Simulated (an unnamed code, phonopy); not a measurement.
Computed results, one entry a study.

```cif
data_k
_symmetry_space_group_name_H-M 'Im-3m'
_symmetry_Int_Tables_number 229
_cell_length_a 5.2149
_cell_length_b 5.2149
_cell_length_c 5.2149
_cell_angle_alpha 90.000
_cell_angle_beta 90.000
_cell_angle_gamma 90.000
_cell_volume 141.82
loop_
_atom_site_label
_atom_site_type_symbol
_atom_site_symmetry_multiplicity
_atom_site_Wyckoff_symbol
_atom_site_fract_x
_atom_site_fract_y
_atom_site_fract_z
_atom_site_occupancy
K1 K 2 a 0.00000 0.00000 0.00000 1
_calc_subject 'K (Im-3m): thermal expansion from first principles'
_calc_method 'DFT PBEsol, scalar-relativistic, plane waves, PAW'
_calc_program 'unnamed code and phonopy 4.10.0'
_calc_settings_of_one_run 'cutoff 487.2 eV, 8×8×8 k-mesh, Methfessel-Paxton occupations, smearing width 0.2 eV, highest temperature 300 K, menu sort converge, 4×4×4 q-mesh'
_calc_cost '8 runs, 23 min in all on 4 threads of Arm Neoverse V1, shared host (the runs of this entry)'
_calc_notes 'The database entry behind the starting cell lists a temperature near 5 K. The program’s warnings: thermal expansion settings. The study on the 1×1×1 q-mesh stopped because modes went imaginary in one of its cells, a sign that the phase is near an instability or that the meshes are too coarse for it.'
_calc_settings_of_these_figures 'PBEsol, 487.2 eV, k 8×8×8, q 4×4×4'
_calc_volume_expansion_coefficient_at_298_k '266.4 1e-6/K'
_calc_c_p_at_298_k '28.07 J/mol-atom/K'
_calc_entropy_at_298_k '64.77 J/mol-atom/K'
_calc_isothermal_bulk_modulus_at_298_k '2.773 GPa'
_calc_grueneisen_parameter_at_298_k '1.334'
_calc_volume_at_298_k '76.10 Å³/atom'
_calc_principal_linear_expansion_coefficients_at_298_k '88.82, 88.82, 88.82 1e-6/K'
```

[Logs are printed without paths, hosts, clocks, repeated set-up lines and the standing remarks that a program may print on its own settings, such as how far it seeks lower states.]

[Hosts, paths, dates, database ids (printed as entryN), source tags and the programs' standing remarks are cut or masked in the printed files.]

[A step with changed settings may run another functional than the one named; its input shows which.]
